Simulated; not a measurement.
## AlAs (F-43m): optical mode 1 T2, doublet against strain, fitted and tested on a withheld row

System: AlAs (F-43m), 1 Al and 1 As in the cell. From the study “AlAs (F-43m): modes against biaxial strain in the (111) plane”.

Method: DFT LDA, scalar-relativistic, plane waves, PAW; PAW set soft_1. Settings shared by all rows: cutoff 420 eV. With the field response the log warns that the k mesh is coarse for the force constants too, so the frequencies are to be taken as unconverged. These are harmonic frequencies at zero temperature: anharmonic shifts, linewidths and thermal expansion are left out. The PAW files were made for PBE; the program adapts parts of them to the functional of the run, but their partial waves stay those of PBE, an approximation that was not tested in this session. Only the zone centre was solved, so an instability at another wavevector cannot show here.

Without the LO-TO term; optical modes are counted from below at rest and tracked from member to member by their patterns, and modes that stay within 0.3 cm⁻¹ of each other stand once; labels, where given, are those at rest; the edges not held and the atoms are relaxed in each cell.

Computed values, one withheld:

| strain (%) | optical mode 1 T2, doublet (cm⁻¹) |
| --- | --- |
| -4 | 382.91 |
| -3 | ? |
| -2 | 371.72 |
| -1 | 365.29 |
| 0 | 358.35 |
| 1 | 350.95 |
| 2 | 343.14 |
| 3 | 334.98 |
| 4 | 326.50 |

**Question.** What optical mode 1 T2, doublet should the row at strain = -3 % hold? Fit a suitable law to the other rows.

**Law.** A mode that keeps its pattern shifts smoothly with strain, linearly at first; a cubic holds the slope and its change. In symbols, ω = c0 + c1 x + c2 x² + c3 x³, x in %, with optical mode 1 T2, doublet in cm⁻¹.

**Fit.** Least squares on 8 rows gives c0 = 358.346, c1 = -7.1766, c2 = -0.22761 and c3 = 0.0078349.

| strain (%) | computed | fit | computed − fit |
| --- | --- | --- | --- |
| -4 | 382.91 | 382.909 | 0.001 |
| -2 | 371.72 | 371.726 | -0.006 |
| -1 | 365.29 | 365.287 | 0.003 |
| 0 | 358.35 | 358.346 | 0.004 |
| 1 | 350.95 | 350.950 | 0.000 |
| 2 | 343.14 | 343.145 | -0.005 |
| 3 | 334.98 | 334.979 | 0.001 |
| 4 | 326.50 | 326.499 | 0.001 |

At zero strain the mode shifts by -7.18 cm⁻¹, or -2 %, for each percent of strain.

**Prediction.** At strain = -3 % the law predicts 377.616 cm⁻¹. The computed value is 377.61 cm⁻¹, within one unit of its last digit of the prediction. The row lies between fitted rows, so this is an interpolation. The miss is of the size of the rounding of the printed values.

Wall times in the study that this comes from, which may hold more runs than are used here (LDA, AlAs, 2 atoms, cutoff 420 eV), all on 4 threads of Intel Xeon at 2.50GHz (Skylake/Cascade Lake), shared host:

| run | k-mesh | runs | wall time |
| --- | --- | --- | --- |
| cell relaxation | 8×8×8 | 1 | 5.7 s |
| cell relaxation | 12×12×12 | 9 | 6.4 to 29 s each |
| DFPT phonons | 12×12×12 | 9 | 73 to 96 s each |

[Hosts, paths, dates, database ids (printed as entryN), source tags and the programs' standing remarks are cut or masked in the printed files.]
